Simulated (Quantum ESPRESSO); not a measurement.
**EuS: the choice of form of the Hubbard term**

Aim: see how far moments and order energies of EuS move with the form of the Hubbard term, and what each rung costs.

Method: PBE with U = 6 eV on Eu f (atomic projectors); plane waves with SSSP 1.3 efficiency PBE potentials, no spin-orbit coupling (settings of the first rung), in Quantum ESPRESSO 7.5.

The database entry behind the starting cell differs from later determinations by our own check (0.1 to 0.3 % short, probably kX units), so it need not match the best structure at ambient conditions.

## (1) Set-up

The structure is cubic, space group Fm-3m (No. 225). The conventional cell has a = 5.957 Å, b = 5.957 Å, c = 5.957 Å, α = 90.00°, β = 90.00°, γ = 90.00°. Nearest to Eu lie 6 S at 2.98 Å. Nearest to S lie 6 Eu at 2.98 Å. Farther neighbours and most contacts between anions are not listed.

The cell comes from the Crystallography Open Database.

## (2) Rung 1, start ferro +

pw.in

```
&CONTROL
  calculation = 'scf'
  prefix = 'pwscf'
  outdir = './tmp'
  pseudo_dir = './pseudo'
  disk_io = 'nowf'
/
&SYSTEM
  ibrav = 0
  nat = 2
  ntyp = 2
  ecutwfc = 50
  ecutrho = 400
  nbnd = 22
  occupations = 'smearing'
  smearing = 'fd'
  degauss = 0.00367493
  nspin = 2
  starting_magnetization(1) = 0.4118
  starting_magnetization(2) = 0
/
&ELECTRONS
  conv_thr = 4d-09
  electron_maxstep = 150
  mixing_beta = 0.3
/
ATOMIC_SPECIES
Eu    151.9640 Eu.paw.z_17.atompaw.wentzcovitch.v1.2.upf
S      32.0600 s_pbe_v1.4.uspp.F.UPF
CELL_PARAMETERS bohr
   0.0000000000    5.6285492622    5.6285492622
   5.6285492622    0.0000000000    5.6285492622
   5.6285492622    5.6285492622    0.0000000000
ATOMIC_POSITIONS crystal
Eu      0.0000000000    0.0000000000    0.0000000000
S       0.5000000000    0.5000000000    0.5000000000
K_POINTS automatic
6 6 6 0 0 0
HUBBARD {atomic}
U Eu-4f 6.0000
```

Run with:

```sh
OMP_NUM_THREADS=1 mpirun -n 2 pw.x -nk 2 -in pw.in > pw.out
```

Output:

```text
Program PWSCF v.7.5 starts

     file Eu.paw.z_17.atompaw.wentzcovitch.v1.2.upf: wavefunction(s)  6S 0P 5D 0D 4F 0F renormalized
     Message from routine setup:
     using ibrav=0 with symmetry is DISCOURAGED, use correct ibrav instead

     K-points division:     npool     =       2
     Subspace diagonalization in iterative solution of the eigenvalue problem:

     bravais-lattice index     =            0
     lattice parameter (alat)  =       7.9600  a.u.
     unit-cell volume          =     356.6313 (a.u.)^3
     number of atoms/cell      =            2
     number of atomic types    =            2
     number of electrons       =        23.00
     number of Kohn-Sham states=           22
     kinetic-energy cutoff     =      50.0000  Ry
     charge density cutoff     =     400.0000  Ry
     scf convergence threshold =      4.0E-09
     mixing beta               =       0.3000
     number of iterations used =            8  plain     mixing
     Exchange-correlation=  SLA  PW   PBX  PBC
                           (   1   4   3   4   0   0   0)
     Hubbard projectors: atomic
     Hubbard parameters of DFT+U (Dudarev formulation) in eV:
     U(Eu-4f) =  6.0000

     Internal variables: lda_plus_u =T, lda_plus_u_kind = 0

     Internal variables: orbital_resolved =F, hub_pot_fix =F, apply_U = F

     celldm(1)=   7.959971  celldm(2)=   0.000000  celldm(3)=   0.000000
     celldm(4)=   0.000000  celldm(5)=   0.000000  celldm(6)=   0.000000

     crystal axes: (cart. coord. in units of alat)
               a(1) = (   0.000000   0.707107   0.707107 )
               a(2) = (   0.707107   0.000000   0.707107 )
               a(3) = (   0.707107   0.707107   0.000000 )

     reciprocal axes: (cart. coord. in units 2 pi/alat)
               b(1) = ( -0.707107  0.707107  0.707107 )
               b(2) = (  0.707107 -0.707107  0.707107 )
               b(3) = (  0.707107  0.707107 -0.707107 )

     PseudoPot. # 1 for Eu read from file:
     Eu.paw.z_17.atompaw.wentzcovitch.v1.2.upf
     Pseudo is Projector augmented-wave + core cor, Zval = 17.0

     PseudoPot. # 2 for S  read from file:
     s_pbe_v1.4.uspp.F.UPF
     Pseudo is Ultrasoft + core correction, Zval =  6.0

     atomic species   valence    mass     pseudopotential
     Eu               17.00   151.96400     Eu( 1.00)
     S                 6.00    32.06000     S ( 1.00)

     Starting magnetic structure
     atomic species   magnetization
     Eu              0.412
     S               0.000

     48 Sym. Ops., with inversion, found

   Cartesian axes

     site n.     atom                  positions (alat units)
         1        Eu     tau(   1) = (   0.0000000   0.0000000   0.0000000  )
         2        S      tau(   2) = (   0.7071068   0.7071068   0.7071068  )

     number of k points=    16  Fermi-Dirac smearing, width (Ry)=  0.0037
                       cart. coord. in units 2pi/alat
        k(    1) = (   0.0000000   0.0000000   0.0000000), wk =   0.0046296
        k(    2) = (   0.1178511   0.1178511  -0.1178511), wk =   0.0370370
        k(    3) = (   0.2357023   0.2357023  -0.2357023), wk =   0.0370370
        k(    4) = (  -0.3535534  -0.3535534   0.3535534), wk =   0.0185185
        k(    5) = (   0.2357023   0.0000000  -0.0000000), wk =   0.0277778
        [... 11 further k-points ...]

     Dense  grid:    48119 G-vectors     FFT dimensions: (  54,  54,  54)

     Smooth grid:    16889 G-vectors     FFT dimensions: (  36,  36,  36)

     Generating pointlists ...
     new r_m :   0.2917 (alat units)  2.3218 (a.u.) for type    1
     new r_m :   0.2917 (alat units)  2.3218 (a.u.) for type    2

     Initial potential from superposition of free atoms

     starting charge      22.9952, renormalised to      23.0000

     STARTING HUBBARD OCCUPATIONS:

     =================== HUBBARD OCCUPATIONS ===================
     ------------------------ ATOM    1 ------------------------
     Tr[ns(  1)] (up, down, total) =   6.00000  0.00000  6.00000
     Atomic magnetic moment for atom   1 =   6.00000
     [... lines left out ...]
     Number of occupied Hubbard levels =    6.0000

     Atomic wfc used for Hubbard projectors are NOT orthogonalized

     Starting wfcs are   36 randomized atomic wfcs
     Checking if some PAW data can be deallocated...

     Self-consistent Calculation

     iteration #  1     ecut=    50.00 Ry     beta= 0.30
     Davidson diagonalization with overlap
     ethr =  1.00E-02,  avg # of iterations =  6.6

     =================== HUBBARD OCCUPATIONS ===================
     ------------------------ ATOM    1 ------------------------
     Tr[ns(  1)] (up, down, total) =   7.00080  0.01957  7.02037
     Atomic magnetic moment for atom   1 =   6.98123
     [... lines left out ...]
     Number of occupied Hubbard levels =    7.0204

     total energy              =    -666.77449034 Ry
     estimated scf accuracy    <       0.54106046 Ry

     total magnetization       =     7.00 Bohr mag/cell
     absolute magnetization    =     7.29 Bohr mag/cell

     iteration #  2     ecut=    50.00 Ry     beta= 0.30
     Davidson diagonalization with overlap
     ethr =  2.35E-03,  avg # of iterations =  2.2

     total energy              =    -666.87939568 Ry
     estimated scf accuracy    <       0.12282132 Ry

     total magnetization       =     7.00 Bohr mag/cell
     absolute magnetization    =     7.25 Bohr mag/cell

     [... further iterations left out ...]

     iteration # 12     ecut=    50.00 Ry     beta= 0.30
     Davidson diagonalization with overlap
     ethr =  9.82E-10,  avg # of iterations =  2.3

     total energy              =    -666.92367562 Ry
     estimated scf accuracy    <       0.00000004 Ry

     total magnetization       =     7.00 Bohr mag/cell
     absolute magnetization    =     7.14 Bohr mag/cell

     iteration # 13     ecut=    50.00 Ry     beta= 0.30
     Davidson diagonalization with overlap
     ethr =  1.76E-10,  avg # of iterations =  4.0

     Magnetic moment per site  (integrated on atomic sphere of radius R)
     atom   1 (R=0.292)  charge= 14.6829  magn=  6.8523
     atom   2 (R=0.292)  charge=  5.5180  magn= -0.0661

     End of self-consistent calculation

     =================== HUBBARD OCCUPATIONS ===================
     ------------------------ ATOM    1 ------------------------
     Tr[ns(  1)] (up, down, total) =   6.92991  0.01392  6.94383
     Atomic magnetic moment for atom   1 =   6.91599
     [... lines left out ...]
     Number of occupied Hubbard levels =    6.9438

     [... lines left out ...]
     the Fermi energy is     9.5816 ev

!    total energy              =    -666.92367563 Ry
     estimated scf accuracy    <          1.8E-09 Ry
     smearing contrib. (-TS)   =      -0.00002033 Ry
     internal energy E=F+TS    =    -666.92365531 Ry

     The total energy is F=E-TS. E is the sum of the following terms:
     one-electron contribution =     -88.63154721 Ry
     hartree contribution      =      60.48418294 Ry
     xc contribution           =     -29.96700377 Ry
     ewald contribution        =    -152.11607848 Ry
     Hubbard energy            =       0.01835614 Ry
     one-center paw contrib.   =    -456.71156494 Ry

     total magnetization       =     7.00 Bohr mag/cell
     absolute magnetization    =     7.14 Bohr mag/cell

     convergence has been achieved in  13 iterations

=------------------------------------------------------------------------------=
   JOB DONE.
=------------------------------------------------------------------------------=
```

Wall time 62 s (2 MPI ranks of Intel Xeon Platinum 8259CL at 2.50GHz (Skylake/Cascade Lake), shared host); peak memory 0.63 GiB.

Spin moment in the atom's sphere by atom:

```tsv
atom	spin moment in the atom's sphere (μB)
Eu1	6.85
S2	-0.07
```

This step gave:

```yaml
magnetization: 7 μB
final_state: ferromagnetic
```

## (3) Rung 1, start antiferro q=(0,1/2,1/2) +-

The wavevector q is in fractions of the reciprocal vectors of the crystal's primitive cell, as the cells of these inputs are built from it; moments change sign between cells as cos(2π q·R).

pw.in

```
&CONTROL
  calculation = 'scf'
  prefix = 'pwscf'
  outdir = './tmp'
  pseudo_dir = './pseudo'
  disk_io = 'nowf'
/
&SYSTEM
  ibrav = 0
  nat = 4
  ntyp = 3
  ecutwfc = 50
  ecutrho = 400
  nbnd = 32
  occupations = 'smearing'
  smearing = 'fd'
  degauss = 0.00367493
  nspin = 2
  starting_magnetization(1) = 0.4118
  starting_magnetization(2) = -0.4118
  starting_magnetization(3) = 0
/
&ELECTRONS
  conv_thr = 8d-09
  electron_maxstep = 150
  mixing_beta = 0.3
/
ATOMIC_SPECIES
Eu1   151.9640 Eu.paw.z_17.atompaw.wentzcovitch.v1.2.upf
Eu2   151.9640 Eu.paw.z_17.atompaw.wentzcovitch.v1.2.upf
S      32.0600 s_pbe_v1.4.uspp.F.UPF
CELL_PARAMETERS bohr
   0.0000000000    5.6285492622    5.6285492622
  11.2570985244    0.0000000000   11.2570985244
  11.2570985244    5.6285492622    5.6285492622
ATOMIC_POSITIONS crystal
Eu1     0.0000000000    0.0000000000    0.0000000000
Eu2     0.0000000000    0.5000000000    0.0000000000
S       0.5000000000    0.0000000000    0.5000000000
S       0.5000000000    0.5000000000    0.5000000000
K_POINTS automatic
6 3 6 0 0 0
HUBBARD {atomic}
U Eu1-4f 6.0000
U Eu2-4f 6.0000
```

Output:

```text
     [... lines left out ...]
Program PWSCF v.7.5 starts
     [... lines left out ...]
     number of atoms/cell      =            4
     [... lines left out ...]
     number of electrons       =        46.00
     number of Kohn-Sham states=           32
     kinetic-energy cutoff     =      50.0000  Ry
     charge density cutoff     =     400.0000  Ry
     scf convergence threshold =      8.0E-09
     [... lines left out ...]
     16 Sym. Ops., with inversion, found
     [... lines left out ...]
     number of k points=    20  Fermi-Dirac smearing, width (Ry)=  0.0037
     [... lines left out ...]
     iteration # 15     ecut=    50.00 Ry     beta= 0.30
     [... lines left out ...]
     Magnetic moment per site  (integrated on atomic sphere of radius R)
     atom   1 (R=0.292)  charge= 14.6844  magn=  6.8445
     atom   2 (R=0.292)  charge= 14.6844  magn= -6.8445
     atom   3 (R=0.292)  charge=  5.5186  magn=  0.0238
     atom   4 (R=0.292)  charge=  5.5186  magn= -0.0238
     [... lines left out ...]
     Tr[ns(  1)] (up, down, total) =   6.93391  0.01401  6.94793
     [... lines left out ...]
     Tr[ns(  2)] (up, down, total) =   0.01401  6.93392  6.94793
     [... lines left out ...]
     the Fermi energy is     9.6052 ev
!    total energy              =   -1333.84594827 Ry
     estimated scf accuracy    <          2.9E-10 Ry
     smearing contrib. (-TS)   =      -0.00000167 Ry
     [... lines left out ...]
     total magnetization       =    -0.00 Bohr mag/cell
     absolute magnetization    =    14.09 Bohr mag/cell
     convergence has been achieved in  15 iterations
```

The job ended after 4.6 min (2 MPI ranks; peak memory 1.3 GiB).

Spin moment in the atom's sphere by atom:

```tsv
atom	spin moment in the atom's sphere (μB)
Eu1	6.84
Eu2	-6.84
S3	0.02
S4	-0.02
```

Read from the output:

```
magnetization : 0 μB
final state   : antiferromagnetic
```

## (4) Rung 2, start ferro +

pw.in

```
&CONTROL
  calculation = 'scf'
  prefix = 'pwscf'
  outdir = './tmp'
  pseudo_dir = './pseudo'
  disk_io = 'nowf'
/
&SYSTEM
  ibrav = 0
  nat = 2
  ntyp = 2
  ecutwfc = 50
  ecutrho = 400
  nbnd = 22
  occupations = 'smearing'
  smearing = 'fd'
  degauss = 0.00367493
  nspin = 2
  starting_magnetization(1) = 0.4118
  starting_magnetization(2) = 0
/
&ELECTRONS
  conv_thr = 4d-09
  electron_maxstep = 150
  mixing_beta = 0.3
/
ATOMIC_SPECIES
Eu    151.9640 Eu.paw.z_17.atompaw.wentzcovitch.v1.2.upf
S      32.0600 s_pbe_v1.4.uspp.F.UPF
CELL_PARAMETERS bohr
   0.0000000000    5.6285492622    5.6285492622
   5.6285492622    0.0000000000    5.6285492622
   5.6285492622    5.6285492622    0.0000000000
ATOMIC_POSITIONS crystal
Eu      0.0000000000    0.0000000000    0.0000000000
S       0.5000000000    0.5000000000    0.5000000000
K_POINTS automatic
6 6 6 0 0 0
HUBBARD {norm-atomic}
U Eu-4f 6.0000
```

Output:

```text
     [... lines left out ...]
Program PWSCF v.7.5 starts
     [... lines left out ...]
     number of atoms/cell      =            2
     [... lines left out ...]
     number of electrons       =        23.00
     number of Kohn-Sham states=           22
     kinetic-energy cutoff     =      50.0000  Ry
     charge density cutoff     =     400.0000  Ry
     scf convergence threshold =      4.0E-09
     [... lines left out ...]
     48 Sym. Ops., with inversion, found
     [... lines left out ...]
     number of k points=    16  Fermi-Dirac smearing, width (Ry)=  0.0037
     [... lines left out ...]
     iteration # 13     ecut=    50.00 Ry     beta= 0.30
     [... lines left out ...]
     Magnetic moment per site  (integrated on atomic sphere of radius R)
     atom   1 (R=0.292)  charge= 14.6828  magn=  6.8522
     atom   2 (R=0.292)  charge=  5.5179  magn= -0.0661
     [... lines left out ...]
     Tr[ns(  1)] (up, down, total) =   6.92532  0.01392  6.93924
     [... lines left out ...]
     the Fermi energy is     9.5827 ev
!    total energy              =    -666.92271127 Ry
     estimated scf accuracy    <          2.5E-09 Ry
     smearing contrib. (-TS)   =      -0.00002071 Ry
     [... lines left out ...]
     total magnetization       =     7.00 Bohr mag/cell
     absolute magnetization    =     7.14 Bohr mag/cell
     convergence has been achieved in  13 iterations
```

The job ended after 62 s (2 MPI ranks; peak memory 0.63 GiB; 2 min of CPU time).

Numbers from this step:

- magnetization: 7 μB
- final state: ferromagnetic
- largest moment: 6.852 μB

## (5) Rung 2, start antiferro q=(0,1/2,1/2) +-

pw.in

```
&CONTROL
  calculation = 'scf'
  prefix = 'pwscf'
  outdir = './tmp'
  pseudo_dir = './pseudo'
  disk_io = 'nowf'
/
&SYSTEM
  ibrav = 0
  nat = 4
  ntyp = 3
  ecutwfc = 50
  ecutrho = 400
  nbnd = 32
  occupations = 'smearing'
  smearing = 'fd'
  degauss = 0.00367493
  nspin = 2
  starting_magnetization(1) = 0.4118
  starting_magnetization(2) = -0.4118
  starting_magnetization(3) = 0
/
&ELECTRONS
  conv_thr = 8d-09
  electron_maxstep = 150
  mixing_beta = 0.3
/
ATOMIC_SPECIES
Eu1   151.9640 Eu.paw.z_17.atompaw.wentzcovitch.v1.2.upf
Eu2   151.9640 Eu.paw.z_17.atompaw.wentzcovitch.v1.2.upf
S      32.0600 s_pbe_v1.4.uspp.F.UPF
CELL_PARAMETERS bohr
   0.0000000000    5.6285492622    5.6285492622
  11.2570985244    0.0000000000   11.2570985244
  11.2570985244    5.6285492622    5.6285492622
ATOMIC_POSITIONS crystal
Eu1     0.0000000000    0.0000000000    0.0000000000
Eu2     0.0000000000    0.5000000000    0.0000000000
S       0.5000000000    0.0000000000    0.5000000000
S       0.5000000000    0.5000000000    0.5000000000
K_POINTS automatic
6 3 6 0 0 0
HUBBARD {norm-atomic}
U Eu1-4f 6.0000
U Eu2-4f 6.0000
```

Output:

```text
     [... lines left out ...]
Program PWSCF v.7.5 starts
     [... lines left out ...]
     number of atoms/cell      =            4
     [... lines left out ...]
     number of electrons       =        46.00
     number of Kohn-Sham states=           32
     kinetic-energy cutoff     =      50.0000  Ry
     charge density cutoff     =     400.0000  Ry
     scf convergence threshold =      8.0E-09
     [... lines left out ...]
     16 Sym. Ops., with inversion, found
     [... lines left out ...]
     number of k points=    20  Fermi-Dirac smearing, width (Ry)=  0.0037
     [... lines left out ...]
     iteration # 13     ecut=    50.00 Ry     beta= 0.30
     [... lines left out ...]
     Magnetic moment per site  (integrated on atomic sphere of radius R)
     atom   1 (R=0.292)  charge= 14.6843  magn=  6.8444
     atom   2 (R=0.292)  charge= 14.6843  magn= -6.8444
     atom   3 (R=0.292)  charge=  5.5186  magn=  0.0239
     atom   4 (R=0.292)  charge=  5.5186  magn= -0.0239
     [... lines left out ...]
     Tr[ns(  1)] (up, down, total) =   6.92933  0.01401  6.94334
     [... lines left out ...]
     Tr[ns(  2)] (up, down, total) =   0.01401  6.92933  6.94334
     [... lines left out ...]
     the Fermi energy is     9.6070 ev
!    total energy              =   -1333.84401810 Ry
     estimated scf accuracy    <          7.1E-09 Ry
     smearing contrib. (-TS)   =      -0.00000173 Ry
     [... lines left out ...]
     total magnetization       =     0.00 Bohr mag/cell
     absolute magnetization    =    14.09 Bohr mag/cell
     convergence has been achieved in  13 iterations
```

It took 4 min on 2 MPI ranks; peak memory 1.3 GiB; 8 min of CPU time.

This step gave:

- magnetization: 0 μB
- final state: antiferromagnetic
- largest moment: 6.844 μB

## (6) Rung 3, start ferro +

pw.in

```
&CONTROL
  calculation = 'scf'
  prefix = 'pwscf'
  outdir = './tmp'
  pseudo_dir = './pseudo'
  disk_io = 'nowf'
/
&SYSTEM
  ibrav = 0
  nat = 2
  ntyp = 2
  ecutwfc = 50
  ecutrho = 400
  nbnd = 22
  occupations = 'smearing'
  smearing = 'fd'
  degauss = 0.00367493
  nspin = 2
  starting_magnetization(1) = 0.4118
  starting_magnetization(2) = 0
/
&ELECTRONS
  conv_thr = 4d-09
  electron_maxstep = 150
  mixing_beta = 0.3
/
ATOMIC_SPECIES
Eu    151.9640 Eu.paw.z_17.atompaw.wentzcovitch.v1.2.upf
S      32.0600 s_pbe_v1.4.uspp.F.UPF
CELL_PARAMETERS bohr
   0.0000000000    5.6285492622    5.6285492622
   5.6285492622    0.0000000000    5.6285492622
   5.6285492622    5.6285492622    0.0000000000
ATOMIC_POSITIONS crystal
Eu      0.0000000000    0.0000000000    0.0000000000
S       0.5000000000    0.5000000000    0.5000000000
K_POINTS automatic
6 6 6 0 0 0
HUBBARD {ortho-atomic}
U Eu-4f 6.0000
```

Output:

```text
     [... lines left out ...]
Program PWSCF v.7.5 starts
     [... lines left out ...]
     number of atoms/cell      =            2
     [... lines left out ...]
     number of electrons       =        23.00
     number of Kohn-Sham states=           22
     kinetic-energy cutoff     =      50.0000  Ry
     charge density cutoff     =     400.0000  Ry
     scf convergence threshold =      4.0E-09
     [... lines left out ...]
     48 Sym. Ops., with inversion, found
     [... lines left out ...]
     number of k points=    16  Fermi-Dirac smearing, width (Ry)=  0.0037
     [... lines left out ...]
     iteration # 13     ecut=    50.00 Ry     beta= 0.30
     [... lines left out ...]
     Magnetic moment per site  (integrated on atomic sphere of radius R)
     atom   1 (R=0.292)  charge= 14.6740  magn=  6.8388
     atom   2 (R=0.292)  charge=  5.5165  magn= -0.0666
     [... lines left out ...]
     Tr[ns(  1)] (up, down, total) =   6.89507  0.01752  6.91259
     [... lines left out ...]
     the Fermi energy is     9.5347 ev
!    total energy              =    -666.91408696 Ry
     estimated scf accuracy    <          3.7E-09 Ry
     smearing contrib. (-TS)   =      -0.00001298 Ry
     [... lines left out ...]
     total magnetization       =     7.00 Bohr mag/cell
     absolute magnetization    =     7.14 Bohr mag/cell
     convergence has been achieved in  13 iterations
```

The job ended after 61 s (2 MPI ranks; peak memory 0.64 GiB).

Read from the output:

```
magnetization  : 7 μB
final state    : ferromagnetic
largest moment : 6.839 μB
```

(Continued in part 2 of 2.)

[Logs and program files are shortened in this print: banners, set-up blocks, solver, clock and traceback lines can be left out without a mark of their own.]

[Logs are printed without paths, hosts, clocks, repeated set-up lines and the standing remarks that a program may print on its own settings, such as how far it seeks lower states.]

[Hosts, paths, dates, database ids (printed as entryN), source tags and the programs' standing remarks are cut or masked in the printed files.]

[Where a cell is said to come from a database of computed structures, the database is the Materials Project.]
